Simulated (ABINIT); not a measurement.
# CaF2 (Fluorite): G0W0 in ABINIT against the screening cutoff in the self-energy

Wanted: the cheapest screening cutoff in the self-energy that holds the gap of CaF2 (Fluorite).

Calculated with ABINIT 10.8.3; PBE and many-body steps on it, plane waves.

## 1. Starting point

It takes space group Fm-3m (No. 225, cubic). The conventional cell has a = 5.462 Å, b = 5.462 Å, c = 5.462 Å, α = 90.00°, β = 90.00°, γ = 90.00°. Nearest to Ca lie 8 F at 2.37 Å. F has 4 Ca at 2.37 Å nearest. Farther neighbours and most contacts between anions are not listed.

The cell and positions come from the Crystallography Open Database and are kept as given unless a step says otherwise.

## 2. Screening, 4×4×4 mesh, 273 bands, screening to 272.1 eV

This step: ABINIT 10.8.3; RPA screening on PBE, plane waves, norm-conserving pseudopotentials.

The RPA dielectric matrix is built and inverted for each q.

Input file run.abi:

```
acell 3*1.0 Angstrom
rprim 
  0.000000000000 2.731000000000 2.731000000000
  2.731000000000 0.000000000000 2.731000000000
  2.731000000000 2.731000000000 -0.000000000000
ntypat 2
znucl 20 9
natom 3
typat 1 2 2
xred 
  0.000000000000 0.000000000000 0.000000000000
  0.250000000000 0.250000000000 0.250000000000
  0.750000000000 0.750000000000 0.750000000000
pp_dirpath "pseudos"
pseudos "Ca.upf, F.upf"
ecut 36
ngkpt 4 4 4
nshiftk 1
shiftk 0 0 0
kptopt 1
chksymbreak 0
istwfk *1
occopt 1
irdwfk 1
optdriver 3
nband 273
ecuteps 10
inclvkb 2
awtr 1
symchi 1
indata_prefix "in"
outdata_prefix "out"
tmpdata_prefix "tmp"
```

On the command line:

```sh
$ OMP_NUM_THREADS=1 mpirun -n 8 abinit run.abi > log
```

The program printed:

```text
.Version 10.8.3 of ABINIT. v10.8.2 released Aug 2026.

 Symmetries : space group Fm -3 m (#225); Bravais cF (face-center cubic)
[... echo of the input left out ...]
== DATASET  1 ==================================================================
-   mpi_nproc: 8, omp_nthreads: 1 (-1 if OMP is not activated)

--- !DatasetInfo
iteration_state: {dtset: 1, }
dimensions: {natom: 3, nkpt: 8, mband: 273, nsppol: 1, nspinor: 1, nspden: 1, mpw: 2874, }
cutoff_energies: {ecut:  36.0, pawecutdg:  -1.0, }
electrons: {nelect:   2.40000000E+01, charge:   0.00000000E+00, occopt:   1.00000000E+00, tsmear:   1.00000000E-02, }

 SCREENING: Calculation of the susceptibility and dielectric matrices

 Based on a program developped by R.W. Godby, V. Olevano, G. Onida, and L. Reining.
 Incorporated in ABINIT by V. Olevano, G.-M. Rignanese, and M. Torrent.
.Using double precision arithmetic ; gwpc =  8

[... cell and pseudopotentials left out ...]
--------------------------------------------------------------------------------

 ==== K-mesh for the wavefunctions ====
 Number of points in the irreducible wedge :     8
[... list of points left out ...]
 Together with 48 symmetry operations and time-reversal symmetry
 yields    64 points in the full Brillouin Zone.

 ==== Q-mesh for the screening function ====
 Number of points in the irreducible wedge :     8
[... list of points left out ...]
 Together with 48 symmetry operations and time-reversal symmetry
 yields    64 points in the full Brillouin Zone.

 setmesh: FFT mesh size selected  =    30x   30x   30
          total number of points  =        27000

 vcoul_init : cutoff-mode = AUXILIARY_FUNCTION
 q-points for optical limit:   1
     1)      0.000010    0.000020    0.000030

- screening: taking advantage of time-reversal symmetry
- Maximum band index for partially occupied states nbvw = 12
- Remaining bands to be divided among processors   nbcw = 261
- Number of bands treated by each node ~32

 Number of electrons calculated from density =   24.0000; Expected =   24.0000
 average of density, n =  0.087301
 r_s =    1.3984
 omega_plasma =   28.5013 [eV]

 calculating chi0 at frequencies [eV] :
  1    0.000000E+00    0.000000E+00
  2    0.000000E+00    2.850135E+01

--------------------------------------------------------------------------------
  q-point number  1        q = ( 0.000000, 0.000000, 0.000000) [r.l.u.]
--------------------------------------------------------------------------------
[... chi0 elements left out ...]
 For q-point:  0.000010 0.000020 0.000030
  dielectric constant =   2.1769
  dielectric constant without local fields =   2.3659

  Average fulfillment of the sum rule on Im[epsilon] for q-point    1 :     83.00  [%]
[... wings left out ...]
  q-point number  2        q = ( 0.250000, 0.000000, 0.000000) [r.l.u.]
--------------------------------------------------------------------------------
[... chi0 elements left out ...]
  Average fulfillment of the sum rule on Im[epsilon] for q-point    2 :     87.44  [%]

 [... 6 further q-points ...]
```

Elapsed: 53 s, on 8 MPI ranks of Arm Neoverse V2, shared host; peak memory 2.1 GiB; 7 min of CPU time.

Numbers from this step:

| Property | Result |
| --- | --- |
| ε∞ with local fields, on this mesh, along the program's q direction | 2.177 |
| the same without local fields | 2.366 |
| plasma frequency | 28.50 eV |
| plane waves in the screening matrix | 411 |

Local fields lower ε∞ by 8 %. On a Γ-centred mesh this coarse the value itself is usually too large, while a short band sum pulls it down.

## 3. 1 Ha

This step: G0W0 on PBE, plane waves, norm-conserving pseudopotentials.

Edit run.abi of step 2 so:

```diff
@@ -24,8 +24,17 @@
 irdwfk 1
-optdriver 3
+optdriver 4
 nband 273
-ecuteps 10
-inclvkb 2
-awtr 1
-symchi 1
+gwcalctyp 0
+ecutsigx 36
+symsigma 1
+nkptgw 2
+kptgw 
+  0.5000000000 0.5000000000 0.0000000000
+  0.0000000000 0.0000000000 0.0000000000
+bdgw 
+  10 14
+  10 15
+ecuteps 1
+irdscr 1
+ppmodel 1
 indata_prefix "in"
```

The program printed:

```text
.Version 10.8.3 of ABINIT. v10.8.2 released Aug 2026.

 Symmetries : space group Fm -3 m (#225); Bravais cF (face-center cubic)
[... echo of the input left out ...]
== DATASET  1 ==================================================================
-   mpi_nproc: 8, omp_nthreads: 1 (-1 if OMP is not activated)

--- !DatasetInfo
iteration_state: {dtset: 1, }
dimensions: {natom: 3, nkpt: 8, mband: 273, nsppol: 1, nspinor: 1, nspden: 1, mpw: 2874, }
cutoff_energies: {ecut:  36.0, pawecutdg:  -1.0, }
electrons: {nelect:   2.40000000E+01, charge:   0.00000000E+00, occopt:   1.00000000E+00, tsmear:   1.00000000E-02, }

 SIGMA: Calculation of the GW corrections

 Based on a program developped by R.W. Godby, V. Olevano, G. Onida, and L. Reining.
 Incorporated in ABINIT by V. Olevano, G.-M. Rignanese, and M. Torrent.
.Using double precision arithmetic ; gwpc =  8

[... cell and pseudopotentials left out ...]
--------------------------------------------------------------------------------

 ==== K-mesh for the wavefunctions ====
 Number of points in the irreducible wedge :     8
[... list of points left out ...]
 Together with 48 symmetry operations and time-reversal symmetry
 yields    64 points in the full Brillouin Zone.

 ==== Q-mesh for screening function ====
 Number of points in the irreducible wedge :     8
[... list of points left out ...]
 Together with 48 symmetry operations and time-reversal symmetry
 yields    64 points in the full Brillouin Zone.

 vcoul_init : cutoff-mode = AUXILIARY_FUNCTION
 q-points for optical limit:   1
     1)      0.000010    0.000020    0.000030
 setmesh: FFT mesh size selected  =    40x   40x   40
          total number of points  =        64000

 Number of electrons calculated from density =   24.0000; Expected =   24.0000
 average of density, n =  0.087301
 r_s =    1.3984
 omega_plasma =   28.5013 [eV]

 === KS Band Gaps ===
  >>>> For spin  1
   Minimum direct gap =   7.5850 [eV], located at k-point      :   0.0000  0.0000  0.0000
   Fundamental gap    =   7.3322 [eV], Top of valence bands at :   0.5000  0.5000  0.0000
                                       Bottom of conduction at :   0.0000  0.0000  0.0000
 SIGMA fundamental parameters:
 PLASMON POLE MODEL  1
 number of plane-waves for SigmaX                 2741
 number of plane-waves for SigmaC and W             15
 number of plane-waves for wavefunctions          2741
 number of bands                                   273
 number of independent spin polarizations            1
 number of spinorial components                      1
 number of k-points in IBZ                           8
 number of q-points in IBZ                           8
 number of symmetry operations                      48
 number of k-points in BZ                           64
 number of q-points in BZ                           64
 number of frequencies for dSigma/dE                 9
 frequency step for dSigma/dE [eV]                0.25
 number of omega for Sigma on real axis              0
 max omega for Sigma on real axis  [eV]           0.00
 zcut for avoiding poles [eV]                     0.10

 EPSILON^-1 parameters (SCR file):
 dimension of the eps^-1 matrix on file            411
 dimension of the eps^-1 matrix used                15
 number of plane-waves for wavefunctions          2741
 number of bands                                   273
 number of q-points in IBZ                           8
 number of frequencies                               2
 number of real frequencies                          1
 number of imag frequencies                          1

 matrix elements of self-energy operator (all in [eV])

 Perturbative Calculation

--- !SelfEnergy_ee
iteration_state: {dtset: 1, }
kpoint     : [   0.500,    0.500,    0.000, ]
spin       : 1
KS_gap     :    8.145
QP_gap     :   14.061
Delta_QP_KS:    5.917
data: !SigmaeeData |
     Band     E0 <VxcDFT>   SigX SigC(E0)      Z dSigC/dE  Sig(E)    E-E0       E
       10   0.851 -22.573 -30.056   3.398   0.875  -0.143 -26.148  -3.575  -2.724
       11   0.851 -22.573 -30.056   3.398   0.875  -0.143 -26.148  -3.575  -2.724
       12   1.210 -23.182 -30.691   3.419   0.876  -0.141 -26.766  -3.584  -2.375
       13   9.354 -13.312  -7.380  -3.316   0.892  -0.122 -10.979   2.333  11.687
       14  10.751 -15.901  -8.397  -3.544   0.888  -0.126 -12.383   3.519  14.269

--- !SelfEnergy_ee
iteration_state: {dtset: 1, }
kpoint     : [   0.000,    0.000,    0.000, ]
spin       : 1
KS_gap     :    7.585
QP_gap     :   12.027
Delta_QP_KS:    4.442
data: !SigmaeeData |
     Band     E0 <VxcDFT>   SigX SigC(E0)      Z dSigC/dE  Sig(E)    E-E0       E
       10   0.957 -22.744 -30.279   3.412   0.876  -0.142 -26.356  -3.612  -2.655
       11   0.957 -22.744 -30.279   3.412   0.876  -0.142 -26.356  -3.612  -2.655
       12   0.957 -22.744 -30.279   3.412   0.876  -0.142 -26.356  -3.612  -2.655
       13   8.542  -9.286  -5.096  -3.266   0.899  -0.112  -8.455   0.830   9.372
       14  10.399 -14.763  -7.258  -3.639   0.887  -0.127 -11.332   3.431  13.831
       15  10.399 -14.763  -7.258  -3.639   0.887  -0.127 -11.332   3.431  13.831

== END DATASET(S) ==============================================================
================================================================================

 -outvars: echo values of variables after computation  --------
           etotal      0.0000000000E+00
            nband         273
             nkpt           8
          spgroup         225
 [... the other variables as echoed above ...]

 Calculation completed.
```

It took 2.8 s on 8 MPI ranks; peak memory 0.16 GiB.

This step gave:

* G0W0 gap on the points computed: 11.75 eV
* starting gap on the mesh: 7.332 eV
* k of the valence top: 0.5, 0.5, 0
* k of the conduction bottom: 0, 0, 0
* Z at the valence top: 0.876
* Z at the conduction bottom: 0.899
* least direct G0W0 gap on the computed points: 12.03 eV

## 4. 2 Ha

Edit run.abi of step 3 so:

```diff
@@ -36,3 +36,3 @@
   10 15
-ecuteps 1
+ecuteps 2
 irdscr 1
```

The program printed:

```text
.Version 10.8.3 of ABINIT. v10.8.2 released Aug 2026.

 Symmetries : space group Fm -3 m (#225); Bravais cF (face-center cubic)
[... echo of the input left out ...]
== DATASET  1 ==================================================================
-   mpi_nproc: 8, omp_nthreads: 1 (-1 if OMP is not activated)

--- !DatasetInfo
iteration_state: {dtset: 1, }
dimensions: {natom: 3, nkpt: 8, mband: 273, nsppol: 1, nspinor: 1, nspden: 1, mpw: 2874, }
cutoff_energies: {ecut:  36.0, pawecutdg:  -1.0, }
electrons: {nelect:   2.40000000E+01, charge:   0.00000000E+00, occopt:   1.00000000E+00, tsmear:   1.00000000E-02, }

 SIGMA: Calculation of the GW corrections

 Based on a program developped by R.W. Godby, V. Olevano, G. Onida, and L. Reining.
 Incorporated in ABINIT by V. Olevano, G.-M. Rignanese, and M. Torrent.
.Using double precision arithmetic ; gwpc =  8

[... cell and pseudopotentials left out ...]
--------------------------------------------------------------------------------

 ==== K-mesh for the wavefunctions ====
 Number of points in the irreducible wedge :     8
[... list of points left out ...]
 Together with 48 symmetry operations and time-reversal symmetry
 yields    64 points in the full Brillouin Zone.

 ==== Q-mesh for screening function ====
 Number of points in the irreducible wedge :     8
[... list of points left out ...]
 Together with 48 symmetry operations and time-reversal symmetry
 yields    64 points in the full Brillouin Zone.

 vcoul_init : cutoff-mode = AUXILIARY_FUNCTION
 q-points for optical limit:   1
     1)      0.000010    0.000020    0.000030
 setmesh: FFT mesh size selected  =    40x   40x   40
          total number of points  =        64000

 Number of electrons calculated from density =   24.0000; Expected =   24.0000
[...]
number of omega for Sigma on real axis              0
 max omega for Sigma on real axis  [eV]           0.00
 zcut for avoiding poles [eV]                     0.10

 EPSILON^-1 parameters (SCR file):
 dimension of the eps^-1 matrix on file            411
 dimension of the eps^-1 matrix used                27
 number of plane-waves for wavefunctions          2741
 number of bands                                   273
 number of q-points in IBZ                           8
 number of frequencies                               2
 number of real frequencies                          1
 number of imag frequencies                          1

 matrix elements of self-energy operator (all in [eV])

 Perturbative Calculation

--- !SelfEnergy_ee
iteration_state: {dtset: 1, }
kpoint     : [   0.500,    0.500,    0.000, ]
spin       : 1
KS_gap     :    8.145
QP_gap     :   13.574
Delta_QP_KS:    5.430
data: !SigmaeeData |
     Band     E0 <VxcDFT>   SigX SigC(E0)      Z dSigC/dE  Sig(E)    E-E0       E
       10   0.851 -22.573 -30.056   3.813   0.860  -0.162 -25.730  -3.157  -2.306
       11   0.851 -22.573 -30.056   3.813   0.860  -0.162 -25.730  -3.157  -2.306
       12   1.210 -23.182 -30.691   3.862   0.861  -0.161 -26.322  -3.140  -1.931
[...]
--- !SelfEnergy_ee
iteration_state: {dtset: 1, }
kpoint     : [   0.000,    0.000,    0.000, ]
spin       : 1
KS_gap     :    7.585
QP_gap     :   11.529
Delta_QP_KS:    3.944
data: !SigmaeeData |
     Band     E0 <VxcDFT>   SigX SigC(E0)      Z dSigC/dE  Sig(E)    E-E0       E
[...]
14  10.399 -14.763  -7.258  -3.753   0.885  -0.130 -11.441   3.322  13.721
       15  10.399 -14.763  -7.258  -3.753   0.885  -0.130 -11.441   3.322  13.721

== END DATASET(S) ==============================================================
================================================================================

 -outvars: echo values of variables after computation  --------
           etotal      0.0000000000E+00
            nband         273
             nkpt           8
          spgroup         225
 [... the other variables as echoed above ...]

 Calculation completed.
```

The job ended after 2.9 s (8 MPI ranks; peak memory 0.16 GiB; 22 s of CPU time).

This step gave:

```yaml
g0w0_gap_on_the_points_computed: 11.21 eV
starting_gap_on_the_mesh: 7.332 eV
k_of_the_valence_top: 0.5, 0.5, 0
k_of_the_conduction_bottom: 0, 0, 0
z_at_the_valence_top: 0.861
z_at_the_conduction_bottom: 0.897
least_direct_g0w0_gap_on_the_computed_points: 11.53 eV
```

## 5. 3.5 Ha

The self-energy is evaluated for the states that the input lists, and the levels follow from it, in one-shot runs by the linearised quasiparticle equation.

Edit run.abi of step 4 so:

```diff
@@ -36,3 +36,3 @@
   10 15
-ecuteps 2
+ecuteps 3.5
 irdscr 1
```

The program printed:

```text
.Version 10.8.3 of ABINIT. v10.8.2 released Aug 2026.

 Symmetries : space group Fm -3 m (#225); Bravais cF (face-center cubic)
[... echo of the input left out ...]
== DATASET  1 ==================================================================
-   mpi_nproc: 8, omp_nthreads: 1 (-1 if OMP is not activated)

--- !DatasetInfo
iteration_state: {dtset: 1, }
dimensions: {natom: 3, nkpt: 8, mband: 273, nsppol: 1, nspinor: 1, nspden: 1, mpw: 2874, }
cutoff_energies: {ecut:  36.0, pawecutdg:  -1.0, }
[...]
Band     E0 <VxcDFT>   SigX SigC(E0)      Z dSigC/dE  Sig(E)    E-E0       E
[...]
14  10.399 -14.763  -7.258  -4.054   0.879  -0.137 -11.728   3.034  13.434
       15  10.399 -14.763  -7.258  -4.054   0.879  -0.137 -11.728   3.034  13.434

== END DATASET(S) ==============================================================
================================================================================

 -outvars: echo values of variables after computation  --------
           etotal      0.0000000000E+00
            nband         273
             nkpt           8
          spgroup         225
 [... the other variables as echoed above ...]

 Calculation completed.
```

It took 3.3 s on 8 MPI ranks; peak memory 1.3 GiB; 25 s of CPU time.

Numbers from this step:

```yaml
g0w0_gap_on_the_points_computed: 10.56 eV
starting_gap_on_the_mesh: 7.332 eV
k_of_the_valence_top: 0.5, 0.5, 0
k_of_the_conduction_bottom: 0, 0, 0
least_direct_g0w0_gap_on_the_computed_points: 10.87 eV
```

The gap on the mesh goes from 7.33 eV to 10.56 eV, a correction of +3.23 eV.

(Continued in part 2 of 2.)

[Paths, hosts, dates, memory and timing lines, banners, echoed tables and standing remarks are left out of the program output.]

[Logs are printed without paths, hosts, clocks, repeated set-up lines and the standing remarks that a program may print on its own settings, such as how far it seeks lower states.]

[Runs of the session that timed out or met a known fault of the program may be left out.]

[Hosts, paths, dates, database ids (printed as entryN), source tags and the programs' standing remarks are cut or masked in the printed files.]

[G0W0 gaps are taken among the corrected bands and points alone; a level outside them can change the order at an edge.]

[Where the unnamed code stands beside ABINIT at settings called matched, ABINIT's density can come from a denser mesh and the files from another edition; pairs whose starting gaps differed by over 0.03 eV were left out, so agreement reads better than it is.]
